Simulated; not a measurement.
# HfO2 (P2_1/c): in-plane stress against strain, fitted and tested on a withheld row

System: HfO2 (P2_1/c), 8 O and 4 Hf in the cell. From the study “HfO2 (P2_1/c) under biaxial strain in the (001) plane, that of a and b”.

Method: DFT LDA, scalar-relativistic, plane waves, PAW; PAW set soft_1. Settings shared by all rows: cutoff 420 eV, 4×4×4 k-mesh. Spin-orbit coupling is left out, which can matter for the heavy elements here. The PAW files were made for PBE; the program adapts parts of them to the functional of the run, but their partial waves stay those of PBE, an approximation that was not tested in this session. Only the zone centre was solved, so an instability at another wavevector cannot show here.

Stress is positive in compression; energies are extrapolated to zero smearing, and E0 is that at rest; the axis is the normal of the plane; the edges not held and the atoms are relaxed in each cell.

The table, with one value held back:

```csv
strain (%),in-plane stress (GPa)
-4,?
-3,14.03
-2,9.30
-1,4.58
0,0.00
1,-4.39
2,-8.55
3,-12.43
4,-16.00
```

Q: What in-plane stress should the row at strain = -4 % hold? Fit a suitable law to the other rows.

**Law.** Hooke's law makes the stress proportional to the strain at first, and higher-order elasticity bends the line, so a cubic is fitted; stress is positive in compression. In symbols, σ = c0 + c1 x + c2 x² + c3 x³, x in %, with in-plane stress in GPa.

**Fit.** Least squares on 8 rows gives c0 = 0.011905, c1 = -4.4935, c2 = 0.0875 and c3 = 0.0088889.

```csv
strain (%),computed,fit,computed − fit
-3,14.03,14.040,-0.010
-2,9.30,9.278,0.022
-1,4.58,4.584,-0.004
0,0.00,0.012,-0.012
1,-4.39,-4.385,-0.005
2,-8.55,-8.554,0.004
3,-12.43,-12.441,0.011
4,-16.00,-15.993,-0.007
```

The slope at zero strain gives a biaxial modulus of −100 c1 = 449 GPa in the (001) plane, that of a and b.

**Prediction.** At strain = -4 % the law predicts 18.817 GPa. The computed value is 18.61 GPa, 0.207 below the prediction (1.1 % of it). The row lies beyond the fitted rows, so this is an extrapolation. The miss is 19 times the rms residual of the fit, 0.011.

Measured cost of this study's runs, whether or not they are used above (LDA, HfO2, 12 atoms, k-mesh 4×4×4, cutoff 420 eV), all on 8 threads of Arm Neoverse V2, shared host:

| run | runs | wall time |
| --- | --- | --- |
| cell relaxation | 10 | 23 to 48 s each |
| DFPT phonons | 9 | 2.8 to 3 min each |

[Logs are printed without paths, hosts, clocks, repeated set-up lines and the standing remarks that a program may print on its own settings, such as how far it seeks lower states.]

[Hosts, paths, dates, database ids (printed as entryN), source tags and the programs' standing remarks are cut or masked in the printed files.]
